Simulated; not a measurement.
# The substitutional impurity C_Al in AlN (P6_3mc) at charge 0, part 2 of 2

One charge state (0) of a substitutional impurity in AlN (P6_3mc), run in a cell of 72 host atoms with 1 Al taken out and 1 C put in.

Plane-wave PAW DFT, r2SCAN; relaxation and single points of a defect supercell.

So far: The starting structure; Relaxing the atoms, r2SCAN.

## (2) Relaxing the atoms, r2SCAN (continued)

Level of this step: plane-wave PAW DFT, r2SCAN; relaxation of all atoms of a defect supercell; PAW set soft_1.

Step by step:

```csv
step,energy less that of the first step (eV),largest force component (eV/Å)
1,0.0000,1.9842
2,-1.5843,1.4242
3,-2.2779,1.2302
4,-2.4735,0.8665
5,-2.4222,6.8170
6,-2.7899,1.2413
7,-3.1987,1.3949
8,-3.6144,1.0231
9,-3.7213,0.4480
10,-3.7402,0.2757
11,-3.7455,0.0647
12,-3.7472,0.0348
13,-3.7475,0.0110
```

Relaxation step 5 was tried and not accepted.

The atoms that moved most (Å, from the sites as typed, ahead of the random displacement, the mean shift of all atoms taken out):

```csv
atom,dx,dy,dz,length
C34,-0.455,0.262,0.201,0.562
N40,-0.115,0.066,-0.263,0.295
N43,-0.089,-0.238,0.119,0.280
N11,0.161,0.196,0.119,0.280
N35,0.200,-0.115,-0.050,0.236
Al37,-0.029,0.017,-0.168,0.172
N39,-0.030,0.017,-0.115,0.120
Al41,0.000,-0.081,0.041,0.091
```

The largest force component ends at 0.0110 eV/Å, within the tolerance of 0.02 eV/Å. The energy fell by 3.75 eV, counted from the randomly displaced start.

Neighbours of C34 at the end:

```csv
atom,distance (Å)
N40,1.488
N11,1.502
N43,1.503
Al10,2.660
Al42,2.660
N35,2.684
Al45,2.786
Al13,2.786
```

Among the atoms that came to bonding distance: N11–C34 1.50 Å (from 1.89); N40–C34 1.49 Å (from 1.90); N43–C34 1.50 Å (from 1.89).

## (3) Single point

The relaxed structure is kept and the sampling changed to a 2×2×2 shifted mesh. This run also reports how far each state near the gap is spread, and the spin density at the nuclei.

The sampling is now a 2×2×2 shifted mesh.

Contents of q0_M1.point/input.yaml:

```yaml
crystal:
  checkpoint: "../q0_M1.relax.run"
  host: checkpoint
basis:
  ecutwfc: 500
  xc_grid: 2
hamiltonian:
  xc: r2scan
  pseudopotentials: { kind: paw, paw: { folder: soft_1 } }
kpoints:
  mp_grid: { grid: [2, 2, 2], shift: [0.5, 0.5, 0.5] }
magnetization:
  spin_polarized: true
  initial_magnetization: 1
  spin_locking: { lock_magnetization: hard }
scf:
  occupations: { method: fermi_dirac, width: 0.01 }
  max_iter: 60
output:
  forces: true
  eigenvalues: true
  charged_corrections:
    epsilon: [4.49, 4.49, 4.72]
    static_epsilon: [8.15, 8.15, 9.65]
    defect_position: [0.444444, 0.555556, 0.499602]
  eigenstates: { localisation: true }
  populations: true
  efg: {}
checkpoint:
  read: "../q0_M1.relax.run"
  write: "../q0_M1.point.run"
  compress: false
  write_wavefunctions: false
  write_every: 100000
```

Started as:

```bash
> dft run input.yaml --threads 4 --pin off --max-ram 7536MiB --backend cpu --events-out ev --progress --plain --runs-dir out
```

Numbers of over 12 decimals in the logs are rounded to 6 here.

The log of the run:

```text
[...]
crystal.checkpoint: the structure is that of <dir>, a `relax` run, at its step 13: its result, under r2scan at a charge of 0 e; 72 atoms read, 0 with a starting moment; crystal.structure_sha256 for this input is
[...]
Crystal: 72 atoms, lattice volume = 748.907 Å³
Basis set: ecut = 500 eV, 18913 PW (Γ), exchange–correlation on 144×144×150 points (8 copies of the dense FFT grid, shifted against one another)
Bands: 217, of which v1, the nominal top of the filled ones, is band 145 counted from 1 (144 counted from 0)
Symmetry: 1 space group operations
[...]
k-points: 4 of 8 (time reversal used)
[...]
Stability of the state it starts from, as read at its close in the collinear treatment: not read, because the mixer in use, unlike msr1, does not test its closes by its own steps (another_mixer); its run was given moments
Starting moments: Σ|m| = 1 μB on 72 of 72 sites; this step starts from the density that it was given
[...]
SCF iter   9: F=-33128.595803 eV  HF=-33128.595803 eV  |F-HF|=1.31e-10  |Δ(HF+E_count)|=   4.91e-9  Δρ=6.95e-7 (↑6.95e-7 ↓6.33e-7)  dr2=8.86e-9  dr2_τ=1.03e-10  dr2_m=3.42e-10  M=1.000 μB ∫|m|=1.181 μB  ethr=1.55e-11  ⟨swp⟩=3.5  Hψ=4577  notcnv=0
SCF 1 converged in 9 iterations: F = -33128.595803 eV  dr2 = 8.86e-9
[...]
this state was not tested for a lower state beside it, because the mixer in use, unlike msr1, does not test its closes by its own steps (another_mixer; see scf.mixing.algorithm and scf.lower_state_search)
SCF converged after 9 iterations
Magnetization: 1.0000 μB (145.0000 up, 144.0000 down)
Absolute magnetization: 1.1839 μB (∫|ρ↑−ρ↓|, with the PAW one-centre terms)
[...]
Per-site moments (μB) at R_I (Å): [(-2.37361016129279e-5, 0.778214), (0.00215914, 0.771726), (0.00348424, 0.771726), [... 69 left out ...]
Free energy (F): -33128.595803 eV
[...]
Internal energy: -33128.595803 eV  (E = F + TS)
E sigma→0 (E₀):  -33128.595803 eV
Fermi energy:    10.627917 (↑ 10.699541, ↓ 9.708753) eV
[...]
--- Forces (eV/Å), atoms counted from 1 ---
  atom   1  Al     0.02416884    -0.01352164    -0.02715317
  atom   2  Al    -0.01832628     0.02081131    -0.03169674
  [... 6 atoms left out ...]
  atom   9  Al     0.02925608    -0.01567145    -0.01942476
  [... 1 atom left out ...]
  atom  11  N      0.04280834    -0.01190034     0.06084300
  [... 22 atoms left out ...]
  atom  34  C     -0.06431417     0.03698753    -0.02913852
  atom  35  N      0.09314998    -0.05105421     0.02331899
  [... 1 atom left out ...]
  atom  37  Al     0.03838170    -0.02309905    -0.00990751
  [... 2 atoms left out ...]
  atom  40  N     -0.04839302     0.02780547    -0.03721306
  atom  41  Al     0.02691954    -0.01864429    -0.02434888
  [... 1 atom left out ...]
  atom  43  N      0.02811351    -0.02836006     0.06145354
  [... 22 atoms left out ...]
  atom  66  Al    -0.02399114     0.00855554    -0.02893142
  [... 6 atoms left out ...]
  max |Σ_I F_I| component: 4.25e-2 eV/Å
--- PAW observables at the nuclei: V_zz in 10²¹ V/m², potentials from the cell's mean, atoms counted from 1 ---
  [... 2 lines on atoms farther from the defect left out ...]
  atom   2  Al V_zz =    -1.829254   η = 0.8806   by run symmetry: allowed
            electrostatic potential = -1230.026645 V   contact ρ = 10108.099665 e/Å³   contact ρ_s (e/Å³): all electrons +0.101785, valence +0.099901
  [... 12 lines on atoms farther from the defect left out ...]
  atom   9  Al V_zz =    +1.806566   η = 0.6555   by run symmetry: allowed
[...]
atom  11  N  V_zz =    +7.084834   η = 0.0622   by run symmetry: allowed
[...]
atom  34  C  V_zz =    -4.720507   η = 0.0479   by run symmetry: allowed
[...]
atom  35  N  V_zz =    -1.050776   η = 0.6577   by run symmetry: allowed
[...]
atom  37  Al V_zz =    -2.044162   η = 0.2207   by run symmetry: allowed
[...]
atom  40  N  V_zz =    +6.779349   η = 0.1516   by run symmetry: allowed
[...]
atom  41  Al V_zz =    +1.801397   η = 0.6575   by run symmetry: allowed
[...]
atom  43  N  V_zz =    +7.083926   η = 0.0625   by run symmetry: allowed
[...]
atom  66  Al V_zz =    -1.827609   η = 0.8774   by run symmetry: allowed
[...]
--- Band table (eV; the first three rows and the last of 8) ---
[...]
[... further k-points left out ...]
--- Löwdin populations: 72 sites ---
  site symbol       q [e]    m [muB]
     0     Al      1.8691    -0.0001
     1     Al      1.8618     0.0114
  [... 6 atoms left out ...]
     8     Al      1.8714     0.0095
  [... 1 atom left out ...]
    10      N      5.7362     0.0099
  [... 22 atoms left out ...]
    33      C      3.7565     0.7539
    34      N      6.0938     0.0141
  [... 1 atom left out ...]
    36     Al      1.8716     0.0287
  [... 2 atoms left out ...]
    39      N      5.7360    -0.0074
    40     Al      1.8714     0.0095
  [... 1 atom left out ...]
    42      N      5.7362     0.0099
  [... 22 atoms left out ...]
    65     Al      1.8618     0.0114
  [... 6 atoms left out ...]
  spilling = 0.008410 (of n_electrons = 289.000000)
```

Wall time 1.8 min (4 threads of Intel Xeon Platinum 8375C at 2.90GHz (Ice Lake), shared host); peak memory 4.6 GiB.

Under r2SCAN at a 2×2×2 shifted mesh the largest force component on this structure is 0.09 eV/Å.

States next to the filling edge at the first k-point, on the run's own zero (eigenstates.tsv). The participation number counts the atoms that a state is spread over, of 72; bands count from 0.

```csv
spin,band,energy (eV),occupation,participation,largest share on,share
down,138,6.353,1.00,28.1,N35,0.13
down,139,6.414,1.00,37.9,N52,0.06
down,140,6.454,1.00,30.6,N35,0.09
down,141,6.570,1.00,27.4,N35,0.11
down,142,6.699,1.00,10.6,N35,0.27
down,143,7.760,1.00,2.4,N35,0.64
down,144,11.705,0.00,6.0,C34,0.39
down,145,12.502,0.00,47.0,N40,0.05
down,146,12.685,0.00,47.0,Al9,0.05
down,147,12.767,0.00,62.5,Al38,0.03
down,148,12.960,0.00,65.9,Al2,0.02
up,139,6.407,1.00,37.3,N52,0.06
up,140,6.446,1.00,30.9,N35,0.09
up,141,6.564,1.00,28.2,N35,0.11
up,142,6.691,1.00,10.9,N35,0.26
up,143,7.706,1.00,2.6,N35,0.61
up,144,9.597,1.00,4.5,C34,0.44
up,145,12.283,0.00,33.9,C34,0.08
up,146,12.640,0.00,44.2,Al9,0.06
up,147,12.751,0.00,62.1,Al30,0.03
up,148,12.939,0.00,65.6,Al2,0.03
up,149,12.989,0.00,55.2,Al41,0.05
```

Under r2SCAN at the first k-point of a 2×2×2 shifted mesh, the highest filled state is spin up, spread over 5 of 72 atoms, and the lowest empty one, 2.11 eV above it, is spin down, spread over 6 of 72 atoms.

Valence electrons by atom (Löwdin), nearest atoms first, with the excess over far atoms of the same element, which can also hold differences between inequivalent host sites (the log counts sites from 0):

```csv
atom,distance from the centre (Å),electrons,excess
C34,0.56,3.756,-
N11,1.63,5.736,-0.329
N43,1.63,5.736,-0.328
N40,1.64,5.736,-0.329
N35,2.12,6.094,0.029
Al37,2.91,1.872,0.004
Al9,2.99,1.871,0.004
Al41,2.99,1.871,0.004
```

The largest moments in the atoms' spheres: C34 0.35, N35 0.01, N11 0.01, N43 0.01, Al37 0.01, N27 0.01 μB.

Isotropic hyperfine couplings from the contact spin densities (Fermi contact term with core polarisation, no dipolar part), the largest:

```csv
atom,isotope,distance from the centre (Å),contact spin density (e/Å³),A (MHz)
C34,13C,0.56,1.13,188.4
Al37,27Al,2.91,0.475,82.1
Al42,27Al,3.10,0.233,40.3
Al10,27Al,3.10,0.233,40.3
Al45,27Al,3.07,0.110,19.0
Al13,27Al,3.06,0.110,18.9
Al2,27Al,3.04,0.102,17.6
Al66,27Al,3.05,0.102,17.6
Al9,27Al,2.99,0.0843,14.6
Al41,27Al,2.99,0.0842,14.5
```

From the caveats of place-levels on the r2SCAN run of this state at a 2×2×2 shifted mesh, each cut to its opening words:

- charge 0 (1 μB): its displacements don't fall off away from the defect: farther atoms stand 0.022 Å off the host's places
- charge 0 (1 μB): flagged: stability check not made

## (4) Outcome

```
charge                                                                 : 0
total moment                                                           : 1.00 μB, locked in the input
energy gained in the first finished relaxation of this state as set up : 3.75 eV, from the randomly displaced start
largest displacement from the ideal sites                              : 0.56 Å
neighbours of C34                                                      : N 1.49, N 1.50, N 1.50, Al 2.66, Al 2.66, N 2.68 Å
move of C34 off its site                                               : 0.56 Å
highest filled state at the first k-point                              : spin up, spread over 5 of 72 atoms
lowest empty state at the first k-point                                : 2.11 eV above it, spin down, spread over 6 of 72 atoms
largest contact hyperfine coupling                                     : 188 MHz (13C, C34)
```

In words: At charge 0 the cell relaxes by 3.75 eV from its start (a figure that depends in part on that start) in its first finished relaxation; after the last one (r2SCAN) atoms stand up to 0.56 Å from the ideal sites; at the first k-point the highest filled state is spread over 5 of 72 atoms and the lowest empty one lies 2.11 eV above it. place-levels (r2SCAN) holds charge 0 at 1 μB, and puts (+1/0) at 3.06 eV and (0/−1) at 4.87 eV above the valence top, with a gap of 4.88 eV. The energy fell by 3.747 eV from the randomly displaced start; against the sites as typed, C34 ends farthest off, by 0.56 Å, once the mean shift is taken out. Limits: r2SCAN makes the gap too small and tends to spread out bound carriers.

[Logs are printed without paths, hosts, clocks, repeated set-up lines and the standing remarks that a program may print on its own settings, such as how far it seeks lower states.]

[Hosts, paths, dates, database ids (printed as entryN), source tags and the programs' standing remarks are cut or masked in the printed files.]

[A defect's name tells the site on which it was built; relaxed atoms can leave that site.]

[For some hosts the program warned that the k-mesh of the response run may be too coarse for force constants and the static dielectric constant; such warnings are not shown here.]
